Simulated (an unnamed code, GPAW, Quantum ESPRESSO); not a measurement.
# Bands by layer and vacuum level of monolayer T-NiO2

Aim: the bands that angle-resolved photoemission would see on monolayer T-NiO2, and the vacuum level.

Method: DFT, PBEsol+U, plane-wave PAW, default files, scalar-relativistic, in the first sound run; inputs show where later runs differ, in the unnamed code, Quantum ESPRESSO 7.5 and GPAW 26.7.0.

## Step 1: The starting structure

It takes space group R-3m (No. 166, trigonal). Conventional cell: a = 2.804 Å, b = 2.804 Å, c = 20.923 Å, α = 90.00°, β = 90.00°, γ = 120.00°. Ni has 6 O at 1.88 Å nearest. O has 3 Ni at 1.88 Å nearest. Farther neighbours and most contacts between anions are not listed.

## Step 2: The crystal that the slab is cut from

The crystal itself, as given and without relaxation, is the reference for what the surface changes.

input.yaml reads:

```yaml
crystal:
  lattice:
    - [1.4021288975, 0.8095194964, 6.9742947559]
    - [-1.4021288975, 0.8095194964, 6.9742947559]
    - [0.0, -1.6190389928, 6.9742947559]
  atoms:
    - { symbol: Ni, position: [0.0, 0.0, 0.0], spin: 1.0 }
    - { symbol: O, position: [0.378789, 0.378789, 0.378789] }
    - { symbol: O, position: [0.621211, 0.621211, 0.621211] }
magnetization:
  spin_polarized: true
kpoints:
  mp_grid: { grid: [10, 10, 10] }
scf:
  occupations: { method: fermi_dirac, width: 0.02 }
  n_extra_bands: 4
hamiltonian:
  xc: pbesol
  pseudopotentials: { kind: paw }
  hubbard: [{ species: Ni, l: d, u_eff: 6.2 }]
output:
  forces: true
  stress: true
```

Command:

```bash
dft run input.yaml --threads 4 --pin off --max-ram 12288MiB --backend cpu --events-out ev --progress --plain --runs-dir out
```

Numbers of over 12 decimals in the logs are rounded to 6 here.

Log:

```text
Warning: the band count 19 (scf.n_extra_bands) hosts the net moment |M| = 1.0000 μB (N_el = 30) but caps the reachable moment at 2·n_bands − N_el = 8.0000 μB, below the 20 bands that the automatic rule leaves for it — a moment growing past the seed, or the majority channel's smearing tail, pins there with fewer empty majority states than that count leaves; raise or omit scf.n_extra_bands unless the cap is intended
basis.fft_grid_basis auto: the FFT boxes are laid along the combinations [[1, 0, -1], [0, 1, -1], [0, 0, 1]] of the cell's own vectors, 2.804, 2.804 and 7.160 Å long. The dense box has 20×20×48 points. Along the cell's own vectors, as sized, it would have 48×48×48, 5.76 times as many. Of the 12 symmetry operations that the crystal satisfies within crystal.symmetry.tolerance (time reversal apart; of a slab, those that [...]
Ni: projections on atomic orbitals take those of the free atom [Ne] 3s2 3p6 3d8 4s2, of charge +0.00 (hamiltonian.pseudopotentials.projection_atoms); the dataset's partial waves leave at most 1.6e-6 of an orbital's norm unspanned inside its sphere
O: projections on atomic orbitals take those of the free atom [He] 2s2 2p4, of charge +0.00 (hamiltonian.pseudopotentials.projection_atoms); the dataset's partial waves leave at most 1.9e-8 of an orbital's norm unspanned inside its sphere
scf.n_extra_bands = 4 over 15 filled bands (N_el = 30.0): the run solves 19 bands
Engine: dft, x86_64-unknown-linux-gnu
Pseudopotentials: kind: paw
Pseudopotential: Ni, paw, valence charge 18, recommended cutoff 420 eV (normal), Ni.paw
Pseudopotential: O, paw, valence charge 6, recommended cutoff 420 eV (normal), O.paw
Functional definition: PBEsol
  exchange = pbesol_x
  correlation = pbesol_c
Crystal: 3 atoms, lattice volume = 47.497 Å³
Basis set: ecut = 420 eV, 941 PW (Γ), FFT grids on a1−a3, a2−a3, a3, exchange–correlation on 40×40×96 points (8 copies of the dense FFT grid, shifted against one another)
Bands: 19, of which v1, the nominal top of the filled ones, is band 15 counted from 1 (14 counted from 0)
Symmetry: 12 space group operations
Space group: R-3m (ITA 166), of the structure as read, at distance tolerance 3.6e-5 Å
Magnetic group: BNS 166.97 (UNI 1327), of the structure as read, at distance tolerance 3.6e-5 Å
k-points: 116 of 1000
Non-local potential: Ni, projectors of the file, l = 0: 3, l = 1: 2, l = 2: 3, l = 3: 1
Non-local potential: O, projectors of the file, l = 0: 2, l = 1: 2, l = 2: 1
PAW form: soft (Blöchl's): semilocal exchange-correlation on the pseudo side does not see the compensation charge
PAW frozen core: Ni, regenerated for the run's functional, and the local potential with it (the file was generated under x = pbe(κ = 0.804, μ = 0.219515), c = pbe(β = 0.066725))
PAW frozen core: O, regenerated for the run's functional, and the local potential with it (the file was generated under x = pbe(κ = 0.804, μ = 0.219515), c = pbe(β = 0.066725))
PAW one-centre angular grid: Ni, 590 points (default); XC on 64 Gauss nodes
PAW one-centre angular grid: O, 110 points (default); XC on 64 Gauss nodes
Initial density: superposition of atomic densities (chi_scale 0.1, normalization cell, long waves kept (reshape's long-wave potential 0.55 eV rms))
Starting moments: Σ|m| = 1 μB on 1 of 3 sites
Initial wavefunctions: pseudopotential atomic-orbital guess
Functional: x = pbesol(κ = 0.804, μ = 0.123457), c = pbesol(β = 0.046)
SCF iter   1: F=—  HF=-6925.742494 eV  |F-HF|=—  |Δ(HF+E_count)|=         —  Δρ=2.18e-1 (↑1.19e-1 ↓2.18e-1)  dr2=4.50e1  dr2_m=1.37e0  M=0.058 μB ∫|m|=0.232 μB  β_m=0.30  ethr=3.10e-3  ⟨swp⟩=6.4  Hψ=22159  notcnv=0
preconditioner: auto → none  [metal: Δε(μ)=0.001 eV  Ē_g=14.012 eV  σ=0.020 eV  W_gap=0.01  n_scr=4 (ndim 8)  ℏωp=25.3 eV  f_vac=0.405  D(μ)=1.54/eV (n_scr^D=4)  sad-step TF]
SCF iter   2: F=—  HF=-6920.315455 eV  |F-HF|=—  |Δ(HF+E_count)|=    5.43e0  Δρ=8.34e-2 (↑8.34e-2 ↓5.25e-2)  dr2=2.55e0  dr2_m=4.38e-1  M=0.000 μB ∫|m|=0.519 μB  β_m=0.30  ethr=3.10e-3  ⟨swp⟩=3.9  Hψ=13563  notcnv=0
SCF iter   3: F=—  HF=-6920.052329 eV  |F-HF|=—  |Δ(HF+E_count)|=   2.63e-1  Δρ=4.08e-2 (↑4.08e-2 ↓3.18e-2)  dr2=4.05e-1  dr2_m=2.26e-1  M=0.000 μB ∫|m|=0.504 μB  β_m=0.30  ethr=3.10e-3  ⟨swp⟩=3.0  Hψ=10938  notcnv=0
SCF iter   4: F=—  HF=-6920.204278 eV  |F-HF|=—  |Δ(HF+E_count)|=   1.52e-1  Δρ=2.02e-2 (↑2.02e-2 ↓1.78e-2)  dr2=3.75e-2  dr2_m=1.15e-1  M=0.000 μB ∫|m|=0.497 μB  β_m=0.30  ethr=1.35e-3  ⟨swp⟩=3.0  Hψ=10621  notcnv=0
SCF iter   5: F=—  HF=-6920.398578 eV  |F-HF|=—  |Δ(HF+E_count)|=   1.94e-1  Δρ=2.14e-2 (↑2.14e-2 ↓9.06e-3)  dr2=1.53e-1  dr2_m=6.25e-2  M=0.000 μB ∫|m|=0.488 μB  β_m=0.30  ethr=1.25e-4  ⟨swp⟩=2.3  Hψ=7890  notcnv=0
SCF iter   6: F=—  HF=-6920.491475 eV  |F-HF|=—  |Δ(HF+E_count)|=   9.29e-2  Δρ=1.37e-2 (↑5.93e-3 ↓1.37e-2)  dr2=5.28e-2  dr2_m=3.22e-2  M=0.000 μB ∫|m|=0.481 μB  β_m=0.30  ethr=1.25e-4  ⟨swp⟩=3.3  Hψ=9551  notcnv=0
Mixer restart at iter 6: flushing history
spin-set hold released at iteration 6 (site moments contracting): the magnetisation degrees of freedom join the quasi-Newton model from the next iteration; the mixer history was flushed
SCF iter   7: F=—  HF=-6920.549967 eV  |F-HF|=—  |Δ(HF+E_count)|=   5.85e-2  Δρ=1.90e-2 (↑1.90e-2 ↓9.07e-3)  dr2=2.56e-1  dr2_m=2.00e-2  M=0.000 μB ∫|m|=0.469 μB  β_m=0.20  ethr=1.25e-4  ⟨swp⟩=3.0  Hψ=9640  notcnv=0  recentre
SCF iter   8: F=—  HF=-6920.532388 eV  |F-HF|=—  |Δ(HF+E_count)|=   1.76e-2  Δρ=1.11e-2 (↑4.19e-3 ↓1.11e-2)  dr2=3.94e-2  dr2_m=1.81e-2  M=0.000 μB ∫|m|=0.472 μB  β_m=0.05  ethr=1.25e-4  ⟨swp⟩=3.7  Hψ=10279  notcnv=0
SCF iter   9: F=—  HF=-6920.544545 eV  |F-HF|=—  |Δ(HF+E_count)|=   1.22e-2  Δρ=6.01e-3 (↑4.91e-3 ↓6.01e-3)  dr2=9.29e-4  dr2_m=1.24e-2  M=0.000 μB ∫|m|=0.467 μB  β_m=0.22  ethr=1.25e-4  ⟨swp⟩=2.0  Hψ=6474  notcnv=0
[...]
SCF iter  17: F=—  HF=-6920.580452 eV  |F-HF|=—  |Δ(HF+E_count)|=   1.38e-4  Δρ=1.57e-4 (↑1.35e-4 ↓1.57e-4)  dr2=1.61e-5  dr2_m=5.25e-6  M=0.000 μB ∫|m|=0.004 μB  β_m=0.89  ethr=1.84e-8  ⟨swp⟩=3.9  Hψ=11835  notcnv=0
SCF iter  18: F=—  HF=-6920.580463 eV  |F-HF|=—  |Δ(HF+E_count)|=   1.07e-5  Δρ=8.21e-5 (↑8.21e-5 ↓4.93e-5)  dr2=5.91e-6  dr2_m=9.61e-7  M=0.000 μB ∫|m|=0.011 μB  β_m=0.89  ethr=1.84e-8  ⟨swp⟩=3.6  Hψ=9790  notcnv=0
SCF iter  19: F=—  HF=-6920.580466 eV  |F-HF|=—  |Δ(HF+E_count)|=   2.91e-6  Δρ=2.99e-5 (↑2.99e-5 ↓1.58e-5)  dr2=4.51e-7  dr2_m=1.11e-7  M=0.000 μB ∫|m|=0.004 μB  β_m=0.91  ethr=1.84e-8  ⟨swp⟩=2.0  Hψ=6718  notcnv=0
iter 20 did not close the SCF: its close was put off for a magnetic moment that had not settled (scf_convergence_deferred on its scf_iter line)
SCF iter  20: F=-6920.580466 eV  HF=-6920.580466 eV  |F-HF|=7.30e-8  |Δ(HF+E_count)|=   4.12e-7  Δρ=7.93e-6 (↑7.14e-6 ↓7.93e-6)  dr2=9.23e-8  dr2_m=1.33e-9  M=0.000 μB ∫|m|=0.001 μB  β_m=0.95  ethr=3.33e-10  ⟨swp⟩=3.3  Hψ=20897  notcnv=0
iter 21 did not close the SCF: its close was put off for a magnetic moment that had not settled (scf_convergence_deferred on its scf_iter line)
SCF iter  21: F=-6920.580466 eV  HF=-6920.580466 eV  |F-HF|=2.69e-8  |Δ(HF+E_count)|=   1.11e-9  Δρ=5.15e-6 (↑5.15e-6 ↓3.91e-6)  dr2=3.23e-8  dr2_m=2.08e-10  M=0.000 μB ∫|m|=0.000 μB  β_m=0.72  ethr=3.08e-10  ⟨swp⟩=2.9  Hψ=16389  notcnv=0
iter 22 did not close the SCF: its close was put off for a magnetic moment that had not settled (scf_convergence_deferred on its scf_iter line)
SCF iter  22: F=-6920.580466 eV  HF=-6920.580466 eV  |F-HF|=3.08e-9  |Δ(HF+E_count)|=   2.34e-9  Δρ=1.86e-6 (↑1.86e-6 ↓1.27e-6)  dr2=3.66e-9  dr2_m=4.55e-11  M=0.000 μB ∫|m|=0.000 μB  β_m=0.66  ethr=1.08e-10  ⟨swp⟩=2.4  Hψ=13750  notcnv=0
SCF iter  23: F=-6920.580466 eV  HF=-6920.580466 eV  |F-HF|=2.00e-11  |Δ(HF+E_count)|=  4.18e-11  Δρ=2.03e-7 (↑1.81e-7 ↓2.03e-7)  dr2=2.67e-11  dr2_m=1.69e-12  M=0.000 μB ∫|m|=0.000 μB  ethr=1.22e-11  ⟨swp⟩=1.7  Hψ=11979  notcnv=0
SCF 1 converged in 23 iterations: F = -6920.580466 eV  dr2 = 2.67e-11
  greatest PAW one-centre occupation: 1.000 electrons in one spin orbital (limit 2), on the Ni atom at site 0 (counted from 0), in its partial waves of l = 1
WARN: the starting moments were not kept: the SCF closed with an absolute magnetisation of 2.4e-5 μB, where they sum to 1 μB in size (1 site). That is at most 0.1 of that sum. Measured as dr2_m measures the in/out step, that magnetisation stands 5.0e-10 eV from none, at or under the dr2_threshold of 1.0e-7 eV: it is no larger than a step whose dr2_m would equal this threshold. The system may hold no moment; this SCF  [...]
SCF converged after 23 iterations
Magnetization: 0.0000 μB (15.0000 up, 15.0000 down)
Absolute magnetization: 0.0000 μB (∫|ρ↑−ρ↓|, with the PAW one-centre terms)
Spin contamination: 0.0000 ħ² per cell (⟨S²⟩ above its minimum at these occupations)
Per-site moments (μB) at R_I (Å): [(1.1459769248848366e-5, 0.774557), (-5.1932857112813855e-6, 0.774557), (-5.193285711259203e-6, 0.774557)]
Free energy (F): -6920.580466 eV
Harris-Foulkes:  -6920.580466 eV  (|F-HF|=2.00e-11)
Internal energy: -6920.580466 eV  (E = F + TS)
E sigma→0 (E₀):  -6920.580466 eV
Fermi energy:    2.134815 eV
--- Per-component energies (eV) ---
  E_band       = -672.967006
  E_kinetic    = 622.501352
  E_local      = -9973.814604  (includes V_loc(G=0)·N_el)
  E_nonlocal   = 725.447920
  E_hartree    = 4420.869987
  E_xc         = -228.219535
  E_vxc        = -293.654485  (∫ρ·V_xc dr)
  E_hubbard    = 3.169876  (on-site DFT+U / exact-exchange correction)
  E_vhub       = -19.100653  (the Hubbard potential's part of the band-sum identity)
  E_paw        = -1889.139927  (= ΣΔE_a)
  E_vpaw       = -576.091084  (= ΣTr[D̂ρ^β])
  E_aug_tail   = 0.004718  (compensation charges beyond the density's cutoff)
  E_ewald      = -601.668119
  E_core_change = 0.267865  (= ΣΔE_core)
  E_smearing   = -0.000000  (= −TS)
  E_closure    = -0.000000  (closes the sum)
  Σ components = -6920.580466   (vs F -6920.580466, Δ=0.00e0)
--- Forces (eV/Å), atoms counted from 1 ---
  atom   1  Ni    -0.00000000     0.00000000     0.00000000
  atom   2  O      0.00000000    -0.00000000    -0.29790927
  atom   3  O      0.00000000     0.00000000     0.29790927
  max |Σ_I F_I| component: 1.11e-16 eV/Å
--- Stress (GPa, compression-positive) ---
       -3.863477       0.000000       0.000000
        0.000000      -3.863477      -0.000000
        0.000000      -0.000000      -1.930227
  P = ⅓ Tr σ = -3.2191 GPa (-32.191 kbar)
Occupation matrices written to <dir>
```

It took 17 s on 4 threads of Intel Xeon Platinum 8259CL at 2.50GHz (Skylake/Cascade Lake), shared host; peak memory 0.63 GiB; 46 s of CPU time.

In the SCF lines HF is the Harris–Foulkes energy and dr2 the Hartree energy of the density residual, in eV; the loop may stop once dr2 is under the threshold and the program's other checks hold. Hψ counts applications of the Hamiltonian.

This step gave:

```
free energy         : -6920.5805 eV
Fermi energy        : 2.135 eV
gap by band count   : 1.869 eV
symmetry operations : 12
pressure            : -3.219 GPa
```

At this lattice the functional leaves a pressure of -3.2 GPa, which narrows the bands against the functional's own equilibrium. The starting moments died away, so the state found is non-magnetic.

(Continued in part 2 of 8.)

[Logs are printed without paths, hosts, clocks, repeated set-up lines and the standing remarks that a program may print on its own settings, such as how far it seeks lower states.]

[Hosts, paths, dates, database ids (printed as entryN), source tags and the programs' standing remarks are cut or masked in the printed files.]

[Maps of the electrostatic potential energy from the unnamed code leave out the sawtooth potential of an applied field or a dipole correction, so their vacuum need not be flat; work functions include it.]
